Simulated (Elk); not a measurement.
## How Cu3N absorbs and reflects light

Wanted: where Cu3N starts to absorb, how strongly, and its refractive index. The cell comes from an older database entry, whose edges can differ from later determinations, mostly by under a per cent.

Program: Elk 11.2.3 (patched build). Level of theory: DFT, LDA, all-electron APW+lo, Dirac cores, scalar-relativistic bands, independent-particle optical response without local fields. Results are calculated unless marked as measured.

The database entry behind the starting cell differs from later determinations by our own check (0.1 to 0.3 % short, probably kX units), so it need not match the best structure at ambient conditions.

### Step 1. Set-up

It takes space group Pm-3m (No. 221, cubic). Conventional cell: a = 3.807 Å, b = 3.807 Å, c = 3.807 Å, α = 90.00°, β = 90.00°, γ = 90.00°. Nearest to Cu lie 2 N at 1.90 Å. Nearest to N lie 6 Cu at 1.90 Å. Farther neighbours and most contacts between anions are not listed.

### Step 2. Ground state

The self-consistent density comes first; it also tells whether there is a gap, which decides the occupations and the need for a Drude term.

This step: DFT, LDA, all-electron APW+lo, Dirac cores, scalar-relativistic bands, ground state (Elk 11.2.3 (patched build)).

elk.in reads:

```
tasks
  0
  120

xctype
  3

nempty
  9

lorbcnd
  .true.

rgkmax
  7.0

swidth
  0.0018375

maxscl
  100

epsengy
  1e-05

sppath
  './'

avec
  7.194187356450 0.000000000000 0.000000000000
  0.000000000000 7.194187356450 0.000000000000
  0.000000000000 0.000000000000 7.194187356450

atoms
  2
  'Cu.in'
  3
  0.000000000000 0.000000000000 0.500000000000   0.000 0.000 0.000
  0.000000000000 0.500000000000 0.000000000000   0.000 0.000 0.000
  0.500000000000 0.000000000000 0.000000000000   0.000 0.000 0.000
  'N.in'
  1
  0.000000000000 0.000000000000 0.000000000000   0.000 0.000 0.000

ngridk
  7 7 7
```

On the command line:

```bash
> OMP_NUM_THREADS=4 elk
```

Numbers of over 12 decimals in the logs are rounded to 6 here.

Output:

```text
┌─────────────────────────┐
│ Elk code version 11.2.3 │
└─────────────────────────┘

All units are atomic (Hartree, Bohr, etc.)

┌─────────────────────────────────────────────────┐
│ Ground-state run starting from atomic densities │
└─────────────────────────────────────────────────┘

Lattice vectors :
   7.194187356       0.000000000       0.000000000
   0.000000000       7.194187356       0.000000000
   0.000000000       0.000000000       7.194187356

Reciprocal lattice vectors :
  0.8733697075       0.000000000       0.000000000
   0.000000000      0.8733697075       0.000000000
   0.000000000       0.000000000      0.8733697075

Unit cell volume      :    372.3447473
Brillouin zone volume :   0.6661842694

Muffin-tin inner radius fraction :   0.1000000000E-01

Nuclei treated as point charges

Species : 1 (Cu)
 parameters loaded from : Cu.in
 name : copper
 nuclear charge    :   -29.00000000
 electronic charge :    29.00000000
 atomic mass :    115837.2717
 muffin-tin radius :    2.026910673
 number of radial points in muffin-tin :    497
 inner part over the whole radius :   0.9767089423E-02
 number on inner part of muffin-tin    :    349
 approximate nuclear radius :   0.7406004541E-04
 number of mesh points to nuclear radius :    170
 atomic positions (lattice), magnetic fields (Cartesian) :
  1 :   0.00000000  0.00000000  0.50000000    0.00000000  0.00000000  0.00000000
  2 :   0.00000000  0.50000000  0.00000000    0.00000000  0.00000000  0.00000000
  3 :   0.50000000  0.00000000  0.00000000    0.00000000  0.00000000  0.00000000

Species : 2 (N)
 parameters loaded from : N.in
 name : nitrogen
 nuclear charge    :   -7.000000000
 electronic charge :    7.000000000
 atomic mass :    25532.65216
 muffin-tin radius :    1.520183005
 number of radial points in muffin-tin :    297
 inner part over the whole radius :   0.9959553607E-02
 number on inner part of muffin-tin    :    203
 approximate nuclear radius :   0.4939692610E-04
 number of mesh points to nuclear radius :     86
 atomic positions (lattice), magnetic fields (Cartesian) :
  1 :   0.00000000  0.00000000  0.00000000    0.00000000  0.00000000  0.00000000

Total number of atoms per unit cell :    4
Total muffin-tin volume :    119.3593868
 ratio of muffin-tin to unit cell volume :   0.3205614895

Spin treatment :
 spin-unpolarised

Number of Bravais lattice symmetries :   48
Number of crystal symmetries         :   48
Crystal has inversion symmetry
Real symmetric eigensolver will be used

k-point grid :      7     7     7
k-point offset :    0.000000000       0.000000000       0.000000000
k-point set is reduced with full crystal symmetry group
Total number of k-points :       20

Muffin-tin radius times maximum |G+k| :    7.000000000
 using average radius
Maximum |G+k| for APW functions       :    3.683767008
Maximum (1/2)|G+k|²                   :    6.785069685
Maximum |G| for potential and density :    12.00000000
Constant for pseudocharge density :    6
 order of it for each species :   13  13
 order of it for pair densities of each species (exact exchange by exxq0 0: 13) :   11   5
Radial integration step length :    1

G-vector grid sizes :     28    28    28
Number of G-vectors :    10827

Maximum angular momentum used for
 APW functions            :    8
 outer part of muffin-tin :    6
 inner part of muffin-tin :    2

Total nuclear charge    :   -94.00000000
Total core charge       :    38.00000000
Total valence charge    :    56.00000000
Total excess charge     :    0.000000000
Total electronic charge :    94.00000000

Effective Wigner radius, rₛ :   0.9815435862

Number of empty states         :     36
Total number of valence states :     65
Total number of core states    :     38

Conduction state local-orbitals added automatically
Third-order local-orbitals added for an l without core states : F
Total number of local-orbitals :    252

Exchange-correlation functional :      3     0     0
 Perdew-Wang/Ceperley-Alder, Phys. Rev. B 45, 13244 (1992)
 gradient requirement :    0
 local density approximation (LDA)

Smearing type :    3
 Fermi-Dirac
Smearing width :   0.1837500000E-02
Effective electronic temperature (K) :    580.2366081

Mixing type :    3
 Broyden mixing, J. Phys. A: Math. Gen. 17, L317 (1984)

Kohn-Sham potential initialised from atomic data

┌──────────────────────────────┐
│ Self-consistent loop started │
└──────────────────────────────┘

┌─────────────────┐
│ Loop number : 1 │
└─────────────────┘

Energies :
 Fermi                       :     0.157041
 sum of occupied eigenvalues :     -2872.1221267448
 electron kinetic            :      5070.8678613295
 core electron kinetic       :      4527.6471527131
 Coulomb                     :     -9882.7074459751
 Coulomb potential           :     -7715.3021206278
 nuclear-nuclear             :     -719.59332378935
 electron-nuclear            :     -10631.272919247
 Hartree                     :      1468.1587970616
 Madelung                    :     -6025.0563856612
 xc potential                :     -227.68786744641
 exchange                    :     -191.50410513655
 correlation                 :     -8.123799
 electron entropic           :    -0.36167184158160E-05
 total energy                :     -5011.4674920211

Density of states at Fermi energy :   0.1228526592
 (states/Hartree/unit cell)

Estimated indirect band gap :   0.2622434094E-01
 from k-point 20 to k-point 10
Estimated direct band gap   :   0.3337373496E-01
 at k-point 20

Charges :
 core                        :    38.00000000
 valence                     :    56.00000000
 interstitial                :    6.593304322
 muffin-tins (core leakage)
  species : 1 (Cu)
   atom 1                    :    26.94272071     (  0.1439449690E-02)
   atom 2                    :    26.94272071     (  0.1439449690E-02)
   atom 3                    :    26.94272071     (  0.1439449690E-02)
  species : 2 (N)
   atom 1                    :    6.578533537     ( -0.4056335388E-06)
 total in muffin-tins        :    87.40669568
 total calculated charge     :    93.99547457
 total charge                :    94.00000000
 error                       :   0.4525434357E-02

┌─────────────────┐
│ Loop number : 2 │
└─────────────────┘

Energies :
 Fermi                       :     0.155350
 sum of occupied eigenvalues :     -2872.4404404895
 electron kinetic            :      5072.4107595925
 core electron kinetic       :      4527.8735412183
 Coulomb                     :     -9884.0766849749
 Coulomb potential           :     -7714.3778780165
 nuclear-nuclear             :     -719.59332378935
 electron-nuclear            :     -10634.936831752
 Hartree                     :      1470.4534705667
 Madelung                    :     -6026.8877459666
 xc potential                :     -230.47332206559
 exchange                    :     -191.62098380624
 correlation                 :     -8.127039
 electron entropic           :    -0.29962770849475E-05
 total energy                :     -5011.4139516748

Density of states at Fermi energy :   0.1000589893
 (states/Hartree/unit cell)

Estimated indirect band gap :   0.2684013405E-01
 from k-point 20 to k-point 10
Estimated direct band gap   :   0.3467543033E-01
 at k-point 20

Charges :
 core                        :    38.00000000
 valence                     :    56.00000000
 interstitial                :    6.540992493
 muffin-tins (core leakage)
  species : 1 (Cu)
   atom 1                    :    26.97010379     (  0.1433294294E-02)
   atom 2                    :    26.97010379     (  0.1433294294E-02)
   atom 3                    :    26.97010379     (  0.1433294294E-02)
  species : 2 (N)
   atom 1                    :    6.548696137     ( -0.3989472344E-06)
 total in muffin-tins        :    87.45900751
 total calculated charge     :    93.99549740
 total charge                :    94.00000000
 error                       :   0.4502598090E-02

RMS change in Kohn-Sham potential (target) :   0.5230030524     (  0.1000000000E-05)
Absolute change in total energy (target)   :   0.5354034632E-01 (  0.1000000000E-04)

[... 15 loops left out ...]

┌──────────────────┐
│ Loop number : 18 │
└──────────────────┘

Energies :
 Fermi                       :     0.189041
 sum of occupied eigenvalues :     -2871.5248552081
 electron kinetic            :      5094.0677217434
 core electron kinetic       :      4527.9174523717
 Coulomb                     :     -9904.2826647145
 Coulomb potential           :     -7698.7668021594
 nuclear-nuclear             :     -719.59332378935
 electron-nuclear            :     -10690.944017739
 Hartree                     :      1506.2546768136
 Madelung                    :     -6054.8992636348
 xc potential                :     -266.82577479208
 exchange                    :     -193.37794636769
 correlation                 :     -8.173383
 electron entropic           :    -0.29593789469207E-06
 total energy                :     -5011.7662722424

Density of states at Fermi energy :   0.7793446566E-02
 (states/Hartree/unit cell)

Estimated indirect band gap :   0.3625565466E-01
 from k-point 20 to k-point 10
Estimated direct band gap   :   0.4992406024E-01
 at k-point 19

Charges :
 core                        :    38.00000000
 valence                     :    56.00000000
 interstitial                :    5.928951300
 muffin-tins (core leakage)
  species : 1 (Cu)
   atom 1                    :    27.45741614     (  0.1313249184E-02)
   atom 2                    :    27.45741614     (  0.1313249184E-02)
   atom 3                    :    27.45741614     (  0.1313249184E-02)
  species : 2 (N)
   atom 1                    :    5.698800279     ( -0.3771982713E-06)
 total in muffin-tins        :    88.07104870
 total calculated charge     :    93.99596745
 total charge                :    94.00000000
 error                       :   0.4032545397E-02

RMS change in Kohn-Sham potential (target) :   0.3649102044E-08 (  0.1000000000E-05)
Absolute change in total energy (target)   :   0.3744655260E-05 (  0.1000000000E-04)

Convergence targets achieved

┌──────────────────┐
│ Loop number : 19 │
└──────────────────┘

Energies :
 Fermi                       :     0.189041
 sum of occupied eigenvalues :     -2871.5248553466
 electron kinetic            :      5094.0677216672
 core electron kinetic       :      4527.9174523451
 Coulomb                     :     -9904.2826647319
 Coulomb potential           :     -7698.7668021126
 nuclear-nuclear             :     -719.59332378935
 electron-nuclear            :     -10690.944017822
 Hartree                     :      1506.2546768794
 Madelung                    :     -6054.8992636756
 xc potential                :     -266.82577490118
 exchange                    :     -193.37794636988
 correlation                 :     -8.173383
 electron entropic           :    -0.29593782556304E-06
 total energy                :     -5011.7662723383

Density of states at Fermi energy :   0.7793444566E-02
 (states/Hartree/unit cell)

Estimated indirect band gap :   0.3625565558E-01
 from k-point 20 to k-point 10
Estimated direct band gap   :   0.4992406099E-01
 at k-point 19

Charges :
 core                        :    38.00000000
 valence                     :    56.00000000
 interstitial                :    5.928951301
 muffin-tins (core leakage)
  species : 1 (Cu)
   atom 1                    :    27.45741614     (  0.1313249183E-02)
   atom 2                    :    27.45741614     (  0.1313249183E-02)
   atom 3                    :    27.45741614     (  0.1313249183E-02)
  species : 2 (N)
   atom 1                    :    5.698800277     ( -0.3771977770E-06)
 total in muffin-tins        :    88.07104870
 total calculated charge     :    93.99596745
 total charge                :    94.00000000
 error                       :   0.4032545395E-02

┌──────────────────────────────┐
│ Self-consistent loop stopped │
└──────────────────────────────┘

Warning : core states of species 1 leak from the muffin-tin :   0.1313249183E-02

Wrote STATE.OUT
```

Elapsed: 13 s, on 4 threads of Intel Xeon 6975P-C (Granite Rapids), shared host; peak memory 0.14 GiB; 42 s of CPU time.

Numbers from this step:

```
total energy           : -5012 Ha
Fermi energy           : 5.144 eV
DOS at the Fermi level : 2.86e-4 states/eV/cell
gap on the k-mesh      : 0.9866 eV
direct gap on the mesh : 1.359 eV
```

There is a gap, 0.99 eV on this mesh (points off the mesh can give less), so no carriers' term is needed.

### Step 3. Independent particles

The spectrum is a sum over vertical transitions between filled and empty bands at the fixed density, so many empty bands are needed.

This step: DFT, LDA, all-electron APW+lo, Dirac cores, scalar-relativistic bands, independent-particle optical response without local fields (Elk 11.2.3 (patched build)).

elk.in: that of step 2 with these lines changed.

```diff
@@ -1,4 +1,6 @@
 tasks
-  0
-  120
+  121
+
+optcomp
+  1 1
 
@@ -17,9 +19,7 @@
 swidth
-  0.0018375
+  0.0055124
 
-maxscl
-  100
-
-epsengy
-  1e-05
+wplot
+  400 100 0
+  0.0 0.58799
```

On the command line:

```bash
> OMP_NUM_THREADS=4 elk
```

Output:

```text
┌─────────────────────────────────┐
│ Elk code version 11.2.3 started │
└─────────────────────────────────┘

┌────────────────────┐
│ Current task : 121 │
└────────────────────┘
Info(checkmt): changed muffin-tin radius of species 1 (Cu) from   2.4000 to   2.0269
Info(checkmt): changed muffin-tin radius of species 2 (N) from   1.8000 to   1.5202

Info(dielectric):
 dielectric tensor written to EPSILON_ij.OUT
 optical conductivity written to SIGMA_ij.OUT
 for components
  i = 1, j = 1

┌──────────────────┐
│ Elk code stopped │
└──────────────────┘
```

It took 1.2 s on 4 threads; peak memory 0.04 GiB; 4.7 s of CPU time.

Read-outs, printed or worked out from the files:

```
electronic dielectric constant ε∞, mean over x, y and z (by symmetry where fewer were run) : 11.57
```

The Im ε, E ∥ x has structure finer than the step of the table below, so its rows give means over 0.5 eV, whole bins alone (the curve runs from 0 to 16.0 eV). Peaks (eV: height): 1.84: 20.5, 3.28: 11.8.

Sum at mesh points, not converged in k; values under the direct gap are tails of Lorentzian lines. Table of Im ε, E ∥ x by photon energy; means over each step:

```
photon energy (eV)  Im ε, E ∥ x
               0.5        0.329
               1.0         1.25
               1.5         8.30
               2.0         13.4
               2.5         5.31
               3.0         9.43
               3.5         8.54
               4.0         5.71
               4.5         5.29
               5.0         4.96
               5.5         4.66
               6.0         4.95
               6.5         4.61
               7.0         4.00
               7.5         3.31
               8.0         3.08
               8.5         3.65
               9.0         3.15
               9.5         3.41
              10.0         2.77
              10.5         2.60
              11.0         1.78
              11.5         1.51
              12.0         1.77
              12.5         1.70
              13.0         1.60
              13.5         1.25
              14.0         1.33
              14.5         1.03
              15.0        0.891
              15.5        0.889
```

The reflectivity at normal incidence, E ∥ x has structure finer than the step of the table below, so its rows give means over 0.5 eV, whole bins alone (the curve runs from 0 to 16.0 eV). Peaks (eV: height): 1.88: 50.0, 3.36: 41.8, 6.32: 27.9, 8.72: 26.8, 9.56: 28.1, 10.56: 33.6, 14.32: 23.6.

Sum at mesh points, not converged in k. Reflectivity at normal incidence, E ∥ x against photon energy; means over each step:

photon energy (eV), reflectivity at normal incidence, E ∥ x (%) and a bar from the least value:
```
      0.5       30.6 #################
      1.0       33.7 ####################
      1.5       41.2 #############################
      2.0       42.3 ##############################
      2.5       26.1 ###########
      3.0       35.5 ######################
      3.5       37.0 ########################
      4.0       27.6 #############
      4.5       26.5 ############
      5.0       25.0 ##########
      5.5       24.1 #########
      6.0       25.7 ###########
      6.5       26.9 ############
      7.0       26.2 ###########
      7.5       22.4 #######
      8.0       20.1 ####
      8.5       22.4 #######
      9.0       22.5 #######
      9.5       26.1 ###########
     10.0       25.3 ##########
     10.5       30.9 #################
     11.0       26.2 ###########
     11.5       18.6 ###
     12.0       19.4 ####
     12.5       17.2 #
     13.0       21.5 ######
     13.5       21.1 ######
     14.0       17.4 #
     14.5       20.5 #####
     15.0       16.3 
     15.5       16.3
```

The loss function −Im 1/ε at q → 0, E ∥ x has structure finer than the step of the table below, so its rows give means over 0.5 eV, whole bins alone (the curve runs from 0 to 16.0 eV). Peaks (eV: height): 11.44: 0.713, 12.36: 0.701, 13.68: 0.930, 15.84: 1.49.

Sum at mesh points, not converged in k; values under the direct gap are tails of Lorentzian lines. Table of loss function −Im 1/ε at q → 0, E ∥ x by energy loss; means over each step:

energy loss (eV), loss function −Im 1/ε at q → 0, E ∥ x and a bar:
```
      0.5       0.00 
      1.0       0.01 
      1.5       0.02 
      2.0       0.08 ##
      2.5       0.09 ##
      3.0       0.07 ##
      3.5       0.12 ###
      4.0       0.16 ####
      4.5       0.17 ####
      5.0       0.18 #####
      5.5       0.19 #####
      6.0       0.19 #####
      6.5       0.21 ######
      7.0       0.25 #######
      7.5       0.30 ########
      8.0       0.31 ########
      8.5       0.26 #######
      9.0       0.31 ########
      9.5       0.29 ########
     10.0       0.36 #########
     10.5       0.36 #########
     11.0       0.53 ##############
     11.5       0.65 #################
     12.0       0.56 ###############
     12.5       0.59 ################
     13.0       0.62 ################
     13.5       0.79 #####################
     14.0       0.75 ####################
     14.5       0.95 #########################
     15.0       1.11 ##############################
     15.5       1.13 ##############################
```

From ε follow the optical constants at some laser and lamp lines:

```
wavelength (nm)     n      k  R (%)     1/α
           1064  3.92  0.236   35.4  359 nm
            633  2.87  2.723   48.7   18 nm
            405  3.01  1.684   36.3   19 nm
            365  2.29  2.175   41.1   13 nm
            308  2.05  1.357   26.4   18 nm
            248  1.85  1.287   24.3   15 nm
            193  1.63  1.426   27.1   11 nm
```

Below the direct gap, k and the depth come from the tails of the Lorentzian lines, not from transitions.

Rows near the edge hang on the gap, which this functional as a rule makes too small, and phonon-assisted absorption is left out.

### Step 4. Summary of results

- electronic dielectric constant ε∞, mean over x, y and z (by symmetry where fewer were run) (independent particles): 11.6

In words: At this level (LDA, independent particles) Cu3N has ε∞ = 11.6 and n = 3.60 at 1550 nm. On the mesh the gap is 0.99 eV and the least direct gap 1.36 eV, so on this mesh the band edges lie at different points. Excitons and phonon-assisted transitions are missing, and so are local fields; LDA gaps are as a rule too small, which pulls the onset down and ε∞ up. The sum runs over mesh points 0.24 Å⁻¹ apart with no interpolation, so peaks are partly noise of the mesh and static values carry its error. Besides steps told in other documents, this task had 2 steps that ran out of time; those not told in a step above aren't shown.

[Machine, clock and banner lines and Python warnings are left out of the logs.]

[Logs are printed without paths, hosts, clocks, repeated set-up lines and the standing remarks that a program may print on its own settings, such as how far it seeks lower states.]

[Hosts, paths, dates, database ids (printed as entryN), source tags and the programs' standing remarks are cut or masked in the printed files.]
